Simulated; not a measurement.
**Charge state −1 of V_C in K2PdC2 (P-3m1)**

How does the lattice of K2PdC2 (P-3m1) respond to V_C at charge −1, and which states lie at the filling edge? The model is a cell of 60 host atoms with 1 C taken out.

Method: plane-wave PAW DFT, PBEsol; relaxation and single points of a defect supercell at fixed charge in a uniform background.

### 1. The starting structure

The cell holds 59 atoms: 24 K, 12 Pd and 23 C. Cell: a = 10.174 Å, b = 15.261 Å, c = 10.454 Å, α = 90.0°, β = 90.0°, γ = 120.0°. It derives from K2PdC2 (space group P-3m1). Nearest the centre at fractional (0.500, 0.667, 0.311): C54 at 1.27 Å, Pd57 at 1.98 Å, K21 at 2.98 Å, K11 at 2.98 Å, K51 at 2.98 Å, Pd53 at 3.25 Å, K42 at 3.44 Å, K52 at 3.44 Å. The cell carries charge −1.

As a file:

```xyz
59
Lattice="10.1739 0.0000 0.0000 -7.6304 13.2163 0.0000 0.0000 0.0000 10.4545" Properties=species:S:1:pos:R:3 pbc="T T T"
K     2.5435    1.4685    3.7628
K     0.0000    2.9369    1.4645
Pd    0.0000    0.0000    0.0000
C     0.0000    0.0000    3.2486
C     0.0000    0.0000    1.9786
K     2.5435    1.4685    8.9900
K     0.0000    2.9369    6.6917
Pd    0.0000    0.0000    5.2272
C     0.0000    0.0000    8.4759
C     0.0000    0.0000    7.2059
K     0.0000    5.8739    3.7628
K    -2.5435    7.3424    1.4645
Pd   -2.5435    4.4054    0.0000
C    -2.5435    4.4054    3.2486
C    -2.5435    4.4054    1.9786
K     0.0000    5.8739    8.9900
K    -2.5435    7.3424    6.6917
Pd   -2.5435    4.4054    5.2272
C    -2.5435    4.4054    8.4759
C    -2.5435    4.4054    7.2059
K    -2.5435   10.2793    3.7628
K    -5.0869   11.7478    1.4645
Pd   -5.0869    8.8108    0.0000
C    -5.0869    8.8108    3.2486
C    -5.0869    8.8108    1.9786
K    -2.5435   10.2793    8.9900
K    -5.0869   11.7478    6.6917
Pd   -5.0869    8.8108    5.2272
C    -5.0869    8.8108    8.4759
C    -5.0869    8.8108    7.2059
K     7.6304    1.4685    3.7628
K     5.0869    2.9369    1.4645
Pd    5.0869    0.0000    0.0000
C     5.0869    0.0000    3.2486
C     5.0869    0.0000    1.9786
K     7.6304    1.4685    8.9900
K     5.0869    2.9369    6.6917
Pd    5.0869    0.0000    5.2272
C     5.0869    0.0000    8.4759
C     5.0869    0.0000    7.2059
K     5.0869    5.8739    3.7628
K     2.5435    7.3424    1.4645
Pd    2.5435    4.4054    0.0000
C     2.5435    4.4054    3.2486
C     2.5435    4.4054    1.9786
K     5.0869    5.8739    8.9900
K     2.5435    7.3424    6.6917
Pd    2.5435    4.4054    5.2272
C     2.5435    4.4054    8.4759
C     2.5435    4.4054    7.2059
K     2.5435   10.2793    3.7628
K     0.0000   11.7478    1.4645
Pd    0.0000    8.8108    0.0000
C     0.0000    8.8108    1.9786
K     2.5435   10.2793    8.9900
K     0.0000   11.7478    6.6917
Pd    0.0000    8.8108    5.2272
C     0.0000    8.8108    8.4759
C     0.0000    8.8108    7.2059
```

Known beforehand: the electronic dielectric constant, (3.61, 3.61, 9.37), and the static one, (6.18, 6.18, 20.91), computed on the host (DFPT, PBEsol).

The cell's shortest repeat is 10.2 Å.

The total moment is held at 1 μB.

### 2. Geometry, PBEsol

The atoms start from small random displacements. Forces are taken at one point at (¼, ¼, ¼). The cell holds 1 electron more than the neutral one, with a uniform background that keeps it neutral on the whole. The electron count is odd, so at least one spin is unpaired; this run locks the moment at 1 μB.

File qm1_M1.relax/input.yaml:

```yaml
crystal:
  lattice:
    - [5.08693796, -3.0e-08, 0.0]
    - [-2.54346896, 4.40541752, 0.0]
    - [0.0, 0.0, 5.22724603]
  atoms:
    - { symbol: K, position: [0.66666667, 0.33333333, 0.71983697] }
    - { symbol: K, position: [0.33333333, 0.66666667, 0.28016303] }
    - { symbol: Pd, position: [0.0, 0.0, 0.0] }
    - { symbol: C, position: [0.0, 0.0, 0.62147987] }
    - { symbol: C, position: [0.0, 0.0, 0.37852013] }
  supercell: [2, 3, 2]
  defects: [{ vacancy: 53 }]
total_charge: -1
basis:
  ecutwfc: 420
  xc_grid: 2
hamiltonian:
  xc: pbesol
kpoints:
  mp_grid: { grid: [1, 1, 1], shift: [0.25, 0.25, 0.25] }
magnetization:
  spin_polarized: true
  initial_magnetization: 1
  spin_locking: { lock_magnetization: hard }
scf:
  occupations: { method: fixed }
  max_iter: 100
output:
  forces: true
  charged_corrections: { epsilon: [3.61, 3.61, 9.37], static_epsilon: [6.18, 6.18, 20.91] }
relax:
  f_tol: 0.02
  max_steps: 80
  random_displacement: { seed: 361 }
checkpoint:
  write: "../qm1_M1.relax.run"
  compress: false
  write_wavefunctions: true
  write_every: 100000
```

On the command line:

```bash
> dft run input.yaml --threads 4 --pin off --max-ram 6594MiB --backend cpu --events-out ev --progress --plain --runs-dir out
```

Numbers of over 12 decimals in the logs are rounded to 6 here.

The log of the run:

```text
[... repeated set-up lines and file paths are left out, and long positions are rounded to six places ...]
Engine: dft, aarch64-unknown-linux-gnu
Pseudopotentials: kind: paw
Pseudopotential: K, paw, valence charge 9, recommended cutoff 420 eV (normal), K.paw
Pseudopotential: Pd, paw, valence charge 18, recommended cutoff 420 eV (normal), Pd.paw
Pseudopotential: C, paw, valence charge 4, recommended cutoff 420 eV (normal), C.paw
Functional definition: PBEsol
  exchange = pbesol_x
  correlation = pbesol_c
Crystal: 59 atoms, lattice volume = 1405.716 Å³
Basis set: ecut = 420 eV, 27449 PW (Γ), exchange–correlation on 144×216×144 points (8 copies of the dense FFT grid, shifted against one another)
Bands: 322, of which v1, the nominal top of the filled ones, is band 263 counted from 1 (262 counted from 0)
Symmetry: 1 space group operations
k-points: 1
Non-local potential: K, projectors of the file, l = 0: 3, l = 1: 2, l = 2: 2
Non-local potential: Pd, projectors of the file, l = 0: 2, l = 1: 2, l = 2: 2, l = 3: 1
Non-local potential: C, projectors of the file, l = 0: 2, l = 1: 2, l = 2: 1
PAW form: soft (Blöchl's): semilocal exchange-correlation on the pseudo side does not see the compensation charge
PAW frozen core: K, regenerated for the run's functional, and the local potential with it (the file was generated under x = pbe(κ = 0.804, μ = 0.219515), c = pbe(β = 0.066725))
PAW frozen core: Pd, regenerated for the run's functional, and the local potential with it (the file was generated under x = pbe(κ = 0.804, μ = 0.219515), c = pbe(β = 0.066725))
PAW frozen core: C, regenerated for the run's functional, and the local potential with it (the file was generated under x = pbe(κ = 0.804, μ = 0.219515), c = pbe(β = 0.066725))
PAW one-centre angular grid: K, 110 points (default); XC on 64 Gauss nodes
PAW one-centre angular grid: Pd, 590 points (default); XC on 64 Gauss nodes
PAW one-centre angular grid: C, 110 points (default); XC on 64 Gauss nodes
Initial density: superposition of atomic densities (chi_scale 0.1, normalization cell, long waves kept (reshape's long-wave potential 0.13 eV rms))
Starting moments: Σ|m| = 1 μB on 59 of 59 sites
Initial wavefunctions: pseudopotential atomic-orbital guess
Functional: x = pbesol(κ = 0.804, μ = 0.123457), c = pbesol(β = 0.046)
SCF iter   1: F=—  HF=-125122.332100 eV  |F-HF|=—  |Δ(HF+E_count)|=         —  Δρ=1.50e-1 (↑1.49e-1 ↓1.50e-1)  dr2=2.40e3  dr2_m=2.48e-2  M=1.000 μB ∫|m|=1.014 μB  β_m=0.30  ethr=3.10e-3  ⟨swp⟩=5.0  Hψ=2196  notcnv=0  defer=100
preconditioner: auto → Resta (q_TF=auto, 2.315 Å⁻¹)  ε∞=3.8  [insulator: Δε(μ)=0.036 eV  Ē_g=11.394 eV  n_scr=300 (ndim 8)  ℏωp=19.2 eV  f_vac=0.001  ε∞_Penn≈3.8]
spin=Collinear: Resta preconditioning applied to the charge; magnetization (m = ρ↑ − ρ↓) channel mixes plain (no charge-response kernel on spin).
SCF iter   2: F=—  HF=-124969.721378 eV  |F-HF|=—  |Δ(HF+E_count)|=    1.53e2  Δρ=5.82e-2 (↑5.73e-2 ↓5.82e-2)  dr2=2.20e2  dr2_m=9.26e-3  M=1.000 μB ∫|m|=1.005 μB  β_m=0.27  ethr=3.10e-3  ⟨swp⟩=4.0  Hψ=2262  notcnv=0  defer=112
SCF iter   3: F=—  HF=-124931.925677 eV  |F-HF|=—  |Δ(HF+E_count)|=    3.78e1  Δρ=2.88e-2 (↑2.84e-2 ↓2.88e-2)  dr2=5.12e1  dr2_m=1.35e-1  M=1.000 μB ∫|m|=1.029 μB  β_m=0.43  ethr=3.10e-3  ⟨swp⟩=3.0  Hψ=1298  notcnv=0  defer=112
SCF iter   4: F=—  HF=-124923.917593 eV  |F-HF|=—  |Δ(HF+E_count)|=    8.01e0  Δρ=1.31e-2 (↑1.24e-2 ↓1.31e-2)  dr2=1.62e1  dr2_m=7.99e-3  M=1.000 μB ∫|m|=1.183 μB  β_m=0.43  ethr=3.10e-3  ⟨swp⟩=3.0  Hψ=1218  notcnv=0  defer=111
SCF iter   5: F=—  HF=-124922.936768 eV  |F-HF|=—  |Δ(HF+E_count)|=   9.81e-1  Δρ=7.49e-3 (↑7.49e-3 ↓7.25e-3)  dr2=3.49e0  dr2_m=2.32e-2  M=1.000 μB ∫|m|=1.100 μB  β_m=0.56  ethr=3.09e-3  ⟨swp⟩=2.5  Hψ=931  notcnv=0  defer=110
SCF iter   6: F=—  HF=-124922.761194 eV  |F-HF|=—  |Δ(HF+E_count)|=   1.76e-1  Δρ=4.87e-3 (↑4.50e-3 ↓4.87e-3)  dr2=1.88e0  dr2_m=7.94e-3  M=1.000 μB ∫|m|=1.166 μB  β_m=0.45  ethr=6.65e-4  ⟨swp⟩=2.5  Hψ=1145  notcnv=0  defer=112
SCF iter   7: F=—  HF=-124922.598061 eV  |F-HF|=—  |Δ(HF+E_count)|=   1.63e-1  Δρ=2.02e-3 (↑2.02e-3 ↓1.89e-3)  dr2=3.88e-1  dr2_m=5.39e-3  M=1.000 μB ∫|m|=1.190 μB  β_m=0.55  ethr=3.57e-4  ⟨swp⟩=2.5  Hψ=1044  notcnv=0  defer=115
SCF iter   8: F=—  HF=-124922.591239 eV  |F-HF|=—  |Δ(HF+E_count)|=   6.82e-3  Δρ=8.74e-4 (↑8.74e-4 ↓7.42e-4)  dr2=5.91e-2  dr2_m=2.59e-3  M=1.000 μB ∫|m|=1.256 μB  β_m=0.62  ethr=7.39e-5  ⟨swp⟩=2.0  Hψ=917  notcnv=0  defer=115
SCF iter   9: F=—  HF=-124922.616533 eV  |F-HF|=—  |Δ(HF+E_count)|=   2.53e-2  Δρ=8.11e-4 (↑6.51e-4 ↓8.11e-4)  dr2=3.91e-2  dr2_m=1.51e-3  M=1.000 μB ∫|m|=1.354 μB  β_m=0.54  ethr=1.13e-5  ⟨swp⟩=3.5  Hψ=983  notcnv=0  defer=115
SCF iter  10: F=—  HF=-124922.616759 eV  |F-HF|=—  |Δ(HF+E_count)|=   2.26e-4  Δρ=4.88e-4 (↑2.64e-4 ↓4.88e-4)  dr2=8.92e-3  dr2_m=1.05e-3  M=1.000 μB ∫|m|=1.390 μB  β_m=0.69  ethr=7.44e-6  ⟨swp⟩=3.0  Hψ=1046  notcnv=0  defer=115
SCF iter  11: F=—  HF=-124922.620569 eV  |F-HF|=—  |Δ(HF+E_count)|=   3.81e-3  Δρ=3.21e-4 (↑1.49e-4 ↓3.21e-4)  dr2=3.17e-3  dr2_m=4.93e-4  M=1.000 μB ∫|m|=1.449 μB  β_m=0.85  ethr=1.70e-6  ⟨swp⟩=2.0  Hψ=896  notcnv=0  defer=115
SCF iter  12: F=—  HF=-124922.621981 eV  |F-HF|=—  |Δ(HF+E_count)|=   1.41e-3  Δρ=2.66e-4 (↑1.69e-4 ↓2.66e-4)  dr2=2.99e-3  dr2_m=1.98e-4  M=1.000 μB ∫|m|=1.481 μB  β_m=0.84  ethr=6.03e-7  ⟨swp⟩=3.0  Hψ=1216  notcnv=0  defer=115
SCF iter  13: F=—  HF=-124922.622407 eV  |F-HF|=—  |Δ(HF+E_count)|=   4.26e-4  Δρ=2.17e-4 (↑1.60e-4 ↓2.17e-4)  dr2=2.73e-3  dr2_m=1.00e-4  M=1.000 μB ∫|m|=1.500 μB  β_m=0.78  ethr=5.69e-7  ⟨swp⟩=3.0  Hψ=1054  notcnv=0  defer=115
SCF iter  14: F=—  HF=-124922.622612 eV  |F-HF|=—  |Δ(HF+E_count)|=   2.05e-4  Δρ=1.38e-4 (↑9.69e-5 ↓1.38e-4)  dr2=1.51e-3  dr2_m=2.42e-5  M=1.000 μB ∫|m|=1.506 μB  β_m=0.70  ethr=5.20e-7  ⟨swp⟩=3.0  Hψ=1053  notcnv=0  defer=115
SCF iter  15: F=—  HF=-124922.622466 eV  |F-HF|=—  |Δ(HF+E_count)|=   1.46e-4  Δρ=6.40e-5 (↑5.18e-5 ↓6.40e-5)  dr2=1.90e-4  dr2_m=1.91e-5  M=1.000 μB ∫|m|=1.511 μB  β_m=0.80  ethr=2.88e-7  ⟨swp⟩=3.0  Hψ=890  notcnv=0  defer=115
SCF iter  16: F=—  HF=-124922.622549 eV  |F-HF|=—  |Δ(HF+E_count)|=   8.27e-5  Δρ=6.65e-5 (↑6.33e-5 ↓6.65e-5)  dr2=3.53e-4  dr2_m=3.45e-6  M=1.000 μB ∫|m|=1.503 μB  β_m=0.61  ethr=3.62e-8  ⟨swp⟩=3.0  Hψ=1236  notcnv=0  defer=115
SCF iter  17: F=—  HF=-124922.622507 eV  |F-HF|=—  |Δ(HF+E_count)|=   4.19e-5  Δρ=2.14e-5 (↑1.30e-5 ↓2.14e-5)  dr2=1.64e-5  dr2_m=1.74e-6  M=1.000 μB ∫|m|=1.500 μB  β_m=0.64  ethr=3.62e-8  ⟨swp⟩=3.0  Hψ=1042  notcnv=0  defer=115
[...]
SCF iter   3: F=—  HF=-124924.761374 eV  |F-HF|=—  |Δ(HF+E_count)|=   2.28e-3  Δρ=2.18e-4 (↑2.18e-4 ↓2.15e-4)  dr2=2.54e-3  dr2_m=2.34e-5  M=1.000 μB ∫|m|=1.293 μB  β_m=0.45  ethr=1.67e-6  ⟨swp⟩=2.0  Hψ=1002  notcnv=0  defer=112
SCF iter   4: F=—  HF=-124924.761057 eV  |F-HF|=—  |Δ(HF+E_count)|=   3.17e-4  Δρ=8.68e-5 (↑8.62e-5 ↓8.68e-5)  dr2=3.31e-4  dr2_m=5.72e-6  M=1.000 μB ∫|m|=1.290 μB  β_m=0.48  ethr=4.84e-7  ⟨swp⟩=2.0  Hψ=1011  notcnv=0  defer=110
SCF iter   5: F=—  HF=-124924.760991 eV  |F-HF|=—  |Δ(HF+E_count)|=   6.60e-5  Δρ=3.57e-5 (↑2.88e-5 ↓3.57e-5)  dr2=4.63e-5  dr2_m=2.29e-6  M=1.000 μB ∫|m|=1.290 μB  β_m=0.54  ethr=6.30e-8  ⟨swp⟩=2.0  Hψ=1006  notcnv=0  defer=110
SCF iter   6: F=—  HF=-124924.762065 eV  |F-HF|=—  |Δ(HF+E_count)|=   1.07e-3  Δρ=1.68e-5 (↑1.68e-5 ↓1.66e-5)  dr2=2.05e-5  dr2_m=6.44e-7  M=1.000 μB ∫|m|=1.290 μB  β_m=0.50  ethr=8.82e-9  ⟨swp⟩=2.0  Hψ=1027  notcnv=0  defer=110
SCF iter   7: F=—  HF=-124924.762063 eV  |F-HF|=—  |Δ(HF+E_count)|=   1.32e-6  Δρ=1.01e-5 (↑5.37e-6 ↓1.01e-5)  dr2=2.92e-6  dr2_m=4.32e-7  M=1.000 μB ∫|m|=1.290 μB  β_m=0.75  ethr=3.90e-9  ⟨swp⟩=2.0  Hψ=1006  notcnv=0  defer=110
SCF iter   8: F=—  HF=-124924.762065 eV  |F-HF|=—  |Δ(HF+E_count)|=   1.39e-6  Δρ=6.14e-6 (↑3.55e-6 ↓6.14e-6)  dr2=1.31e-6  dr2_m=1.43e-7  M=1.000 μB ∫|m|=1.289 μB  β_m=0.81  ethr=5.56e-10  ⟨swp⟩=2.5  Hψ=1008  notcnv=0  defer=110
SCF iter   9: F=—  HF=-124924.762065 eV  |F-HF|=—  |Δ(HF+E_count)|=   4.45e-7  Δρ=5.05e-6 (↑3.99e-6 ↓5.05e-6)  dr2=1.34e-6  dr2_m=5.36e-8  M=1.000 μB ∫|m|=1.289 μB  β_m=0.72  ethr=2.49e-10  ⟨swp⟩=3.0  Hψ=1042  notcnv=0  defer=110
SCF iter  10: F=—  HF=-124924.762065 eV  |F-HF|=—  |Δ(HF+E_count)|=   5.69e-8  Δρ=2.36e-6 (↑1.29e-6 ↓2.36e-6)  dr2=2.03e-7  dr2_m=2.14e-8  M=1.000 μB ∫|m|=1.289 μB  β_m=0.85  ethr=2.49e-10  ⟨swp⟩=2.0  Hψ=1037  notcnv=0  defer=110
SCF iter  11: F=—  HF=-124924.762065 eV  |F-HF|=—  |Δ(HF+E_count)|=   6.13e-8  Δρ=1.63e-6 (↑1.40e-6 ↓1.63e-6)  dr2=1.70e-7  dr2_m=4.89e-9  M=1.000 μB ∫|m|=1.289 μB  β_m=0.75  ethr=1.90e-11  ⟨swp⟩=4.0  Hψ=1885  notcnv=0
iter 12 did not close the SCF: its close was put off for a magnetic moment that had not settled (scf_convergence_deferred on its scf_iter line)
SCF iter  12: F=-124924.762065 eV  HF=-124924.762065 eV  |F-HF|=2.87e-8  |Δ(HF+E_count)|=   7.03e-9  Δρ=7.51e-7 (↑7.27e-7 ↓7.51e-7)  dr2=4.22e-8  dr2_m=6.29e-10  M=1.000 μB ∫|m|=1.289 μB  β_m=0.66  ethr=1.90e-11  ⟨swp⟩=2.0  Hψ=2198  notcnv=0
SCF iter  13: F=-124924.762065 eV  HF=-124924.762065 eV  |F-HF|=8.27e-9  |Δ(HF+E_count)|=   1.85e-9  Δρ=4.44e-7 (↑3.05e-7 ↓4.44e-7)  dr2=1.44e-8  dr2_m=2.19e-10  M=1.000 μB ∫|m|=1.289 μB  ethr=8.04e-12  ⟨swp⟩=1.0  Hψ=1658  notcnv=0
SCF 6 converged in 13 iterations: F = -124924.762065 eV  dr2 = 1.44e-8
relax step   6: F+E_penalty+E_count = -124924.76206506 eV  Δ(F+E_penalty+E_count) = -1.471e-3 eV  max|allowed force component| = 1.661e-2 eV/Å  Δτ_max = 0.0177 Å  (13 SCF iters, accepted)
NSCF: frozen V_eff on 1 k-points
the band table was solved once a step of the walk had ended and its energy, with any forces and stress, was formed, with the checks that follow a solve (2779 applications of the Hamiltonian). They found nothing against the state; [...]
SCF converged after 13 iterations
Stability checked in part: among states of this total moment the steps that led to this state did not find it unstable. No probe was made; neither looks for a lower state of another moment (fixed_total_moment; see scf.lower_state_search)
Magnetization: 1.0000 μB (263.0000 up, 262.0000 down)
Absolute magnetization: 1.2912 μB (∫|ρ↑−ρ↓|, with the PAW one-centre terms)
Spin contamination: 0.0368 ħ² per cell (⟨S²⟩ above its minimum at these occupations)
Per-site moments (μB) at R_I (Å): [(-0.000308046, 1.216391), (-0.00025452, 1.221217), (0.000254787, 0.815921), [... 56 left out ...]
Free energy (F): -124924.762065 eV
Harris-Foulkes:  -124924.762065 eV  (|F-HF|=8.27e-9)
Internal energy: -124924.762065 eV  (E = F + TS)
E sigma→0 (E₀):  -124924.762065 eV
Fermi energy:    6.348129 (↑ 6.112535, ↓ 6.348129) eV
--- Per-component energies (eV) ---
  E_band       = -7010.594745
  E_kinetic    = 14269.581649
  E_local      = -58288.249122  (includes V_loc(G=0)·N_el)
  E_nonlocal   = 3587.819474
  E_hartree    = 23021.209429
  E_xc         = -6295.356711
  E_vxc        = -7802.107984  (∫ρ·V_xc dr)
  E_paw        = -64691.192324  (= ΣΔE_a)
  E_vpaw       = -4820.058071  (= ΣTr[D̂ρ^β])
  E_aug_tail   = 0.002529  (compensation charges beyond the density's cutoff)
  E_ewald      = -36535.281833
  E_core_change = 6.704845  (= ΣΔE_core)
  E_smearing   = -0.000000  (= −TS)
  E_closure    = -0.000000  (closes the sum)
  E_deformation_potential = -11.843159  (in the stress; not in F)
  Σ components = -124924.762065   (vs F -124924.762065, Δ=0.00e0)
--- Forces (eV/Å), atoms counted from 1 ---
  atom   1  K      0.00038282     0.00317288    -0.00036032
  atom   2  K     -0.00040828    -0.00174161    -0.00059099
  [... 8 atoms left out ...]
  atom  11  K     -0.00221905     0.00703768    -0.00273226
  atom  12  K     -0.00111969    -0.00126222     0.00534593
  [... 8 atoms left out ...]
  atom  21  K      0.01142691    -0.00636622    -0.00442070
  [... 20 atoms left out ...]
  atom  42  K     -0.00066897     0.00231537     0.00228883
  [... 8 atoms left out ...]
  atom  51  K     -0.00569042    -0.00303334    -0.00249198
  atom  52  K      0.00028468    -0.00168074     0.00127503
  atom  53  Pd     0.01141123    -0.00423662     0.00282886
  atom  54  C     -0.00526560     0.00101328     0.01660752
  [... 2 atoms left out ...]
  atom  57  Pd    -0.00087108     0.00266251    -0.01349264
  [... 1 atom left out ...]
  atom  59  C      0.00038839     0.00007802    -0.00923908
  max |Σ_I F_I| component: 5.54e-5 eV/Å
--- Charged-cell corrections in eV (Makov–Payne, q = -1.000 e, ε = [6.180, 6.180, 20.910]) ---
  F (periodic)     = -124924.762065  (uncorrected; the corrections below are reported, never added to it)
  E_corr1          = +0.154088  (monopole, q²α_M/2ε̄L, of the cell on which ε is isotropic)
  F Makov-Payne    = -124924.607977  (F + E_corr1; no measured alignment; for a localised charge, not one spread in a band: unchecked)
  no potential alignment in this run, which stands beside a crystal: run the host's input off dft write-host-input, and read the two finished runs by dft place-levels (neither reads a slab, a wire or a sheet, whose cell leaves a vacuum)
--- Band table (eV) ---
  k-point 0 ↑: bands = ["-78.1970", "-78.1969", "-78.1884", "-78.1840", [... 314 left out ...] "10.6846", "10.7088", "10.7452", "10.7593"]
  k-point 0 ↓: bands = ["-78.1963", "-78.1961", "-78.1875", "-78.1840", [... 314 left out ...] "10.6890", "10.7206", "10.7474", "10.7682"]
--- Relaxed structure (6 steps of the walk, 6 accepted, 0 SCFs on fresh bases) ---
  F+E_penalty+E_count = -124924.76206506 eV   max|allowed force component| = 1.661e-2 eV/Å
  atoms:
    - { symbol: K, position: [0.334782, 0.111709, 0.360494] }
    - { symbol: K, position: [0.170062, 0.225252, 0.142087] }
    [... 8 atoms left out ...]
    - { symbol: K, position: [0.338202, 0.453460, 0.350050] }
    - { symbol: K, position: [0.164562, 0.552516, 0.140475] }
    [... 8 atoms left out ...]
    - { symbol: K, position: [0.342735, 0.771499, 0.346943] }
    [... 20 atoms left out ...]
    - { symbol: K, position: [0.665074, 0.556714, 0.143253] }
    [... 8 atoms left out ...]
    - { symbol: K, position: [0.820193, 0.775360, 0.350252] }
    - { symbol: K, position: [0.671928, 0.892159, 0.141954] }
    - { symbol: Pd, position: [0.500140, 0.667716, 0.026747] }
    - { symbol: C, position: [0.500057, 0.666841, 0.219331] }
    [... 2 atoms left out ...]
    - { symbol: Pd, position: [0.500675, 0.666642, 0.495789] }
    [... 1 atom left out ...]
    - { symbol: C, position: [0.500270, 0.666570, 0.692311] }
```

Wall time 6.4 min (4 threads of Arm Neoverse V2, shared host); peak memory 4.6 GiB.

Relaxation path:

```csv
step,energy less that of the first step (eV),largest force component (eV/Å)
1,0.0000,6.7555
2,-1.8055,2.0775
3,-2.1020,0.4683
4,-2.1293,0.1267
5,-2.1381,0.0608
6,-2.1396,0.0166
```

The atoms that moved most (Å, from the sites as typed, ahead of the random displacement, the mean shift of all atoms taken out):

```csv
atom,dx,dy,dz,length
C54,-0.003,-0.001,0.307,0.307
Pd53,-0.009,0.010,0.272,0.273
K21,0.141,-0.087,-0.143,0.219
K51,-0.117,-0.036,-0.108,0.164
K11,-0.022,0.116,-0.111,0.161
K26,0.059,-0.038,0.113,0.133
K55,-0.056,-0.021,0.101,0.117
K16,-0.011,0.067,0.068,0.096
```

The largest force component ends at 0.0166 eV/Å, within the tolerance of 0.02 eV/Å. The energy fell by 2.14 eV, counted from the randomly displaced start.

Neighbours of the ideal centre at the end:

```csv
atom,distance (Å)
C54,0.956
Pd57,1.935
K21,2.797
K11,2.848
K51,2.851
Pd53,2.969
K42,3.394
K12,3.450
K52,3.464
```

(Part 1 of 2 ends here.)

[Logs are printed without paths, hosts, clocks, repeated set-up lines and the standing remarks that a program may print on its own settings, such as how far it seeks lower states.]

[Hosts, paths, dates, database ids (printed as entryN), source tags and the programs' standing remarks are cut or masked in the printed files.]

[A defect's name tells the site on which it was built; relaxed atoms can leave that site.]

[For some hosts the program warned that the k-mesh of the response run may be too coarse for force constants and the static dielectric constant; such warnings are not shown here.]
